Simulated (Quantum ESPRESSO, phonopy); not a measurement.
## ScF3: gap against volume, fitted and tested on a withheld row

System: ScF3, 1 Sc and 3 F in the cell, space group Pm-3m. From the study “ScF3 (Pm-3m): phonons against volume”.

Method: DFT LDA, scalar-relativistic, plane waves, GBRV ultrasoft pseudopotentials (Quantum ESPRESSO 7.5). Settings shared by all rows: cutoff 45 Ry. Imaginary modes appear at V/V0 = 0.97, 0.985 and 1, so too few stable volumes remain for a free-energy fit. The supercell is 8.1 Å across at its narrowest and was not tested against a larger one: only its own wavevectors are exact, and acoustic branches between them, with the entropy at low temperature, can be off.

Computed values, one withheld:

```tsv
volume (Å³/atom)	gap (eV)
15.206	6.509
15.441	6.433
15.677	6.358
15.912	?
16.147	6.209
16.46	6.112
```

Q: Fit the rows given and predict the gap at volume = 15.912 Å³/atom.

**Law.** While the same band edges bound the gap, it moves smoothly with the deformation; a parabola in u = ln(V/15.912) holds the slope and its change. In symbols, E_g = c0 + c1 u + c2 u², with gap in eV.

**Fit.** Least squares on 5 rows gives c0 = 6.28316, c1 = -5.02342 and c2 = -1.03648.

```tsv
volume (Å³/atom)	u	computed	fit	computed − fit
15.206	-0.045383	6.509	6.5090	0.0000
15.441	-0.030047	6.433	6.4332	-0.0002
15.677	-0.014879	6.358	6.3577	0.0003
16.147	0.014661	6.209	6.2093	-0.0003
16.46	0.03386	6.112	6.1119	0.0001
```

The slope at u = 0 is -5.02 eV per unit of ln V, the volume deformation potential of the gap.

**Prediction.** At volume = 15.912 Å³/atom, u = 0, so the law predicts 6.2832 eV. The computed value is 6.283 eV, within one unit of its last digit of the prediction. The row lies between fitted rows, so this is an interpolation. The miss is of the size of the rounding of the printed values.

Wall times in the study that this comes from, which may hold more runs than are used here (LDA, ScF3, cutoff 45 Ry), on shared hosts:

| program | run | atoms | k-mesh | supercell | hardware | runs | wall time |
| --- | --- | --- | --- | --- | --- | --- | --- |
| Quantum ESPRESSO's pw.x | SCF | 4 | 4×4×4 | – | 8 MPI ranks of Intel Xeon at 2.70GHz | 1 | 4.2 s |
| Quantum ESPRESSO's pw.x | cell relaxation | 4 | 6×6×6 | – | 8 MPI ranks of Intel Xeon at 2.70GHz | 1 | 23 s |
| Quantum ESPRESSO's pw.x | SCF | 4 | 6×6×6 | – | 8 MPI ranks of Intel Xeon at 2.70GHz | 6 | 4.8 to 7.1 s each |
| Quantum ESPRESSO's ph.x | phonons by linear response | 4 | 6×6×6 | – | 8 MPI ranks of Intel Xeon at 2.70GHz | 6 | 86 s to 2.2 min each |
| Quantum ESPRESSO's pw.x | SCF | 32 in the unit cell | 2×2×2 | 2×2×2 | 4 MPI ranks of Intel Xeon at 2.70GHz | 7 | 3.4 to 5.9 min each |

Each time is that of one step. Some steps read the files of earlier runs, which need not all be listed here.

[Logs are printed without paths, hosts, clocks, repeated set-up lines and the standing remarks that a program may print on its own settings, such as how far it seeks lower states.]

[Hosts, paths, dates, database ids (printed as entryN), source tags and the programs' standing remarks are cut or masked in the printed files.]

[A step with changed settings may run another functional than the one named; its input shows which.]
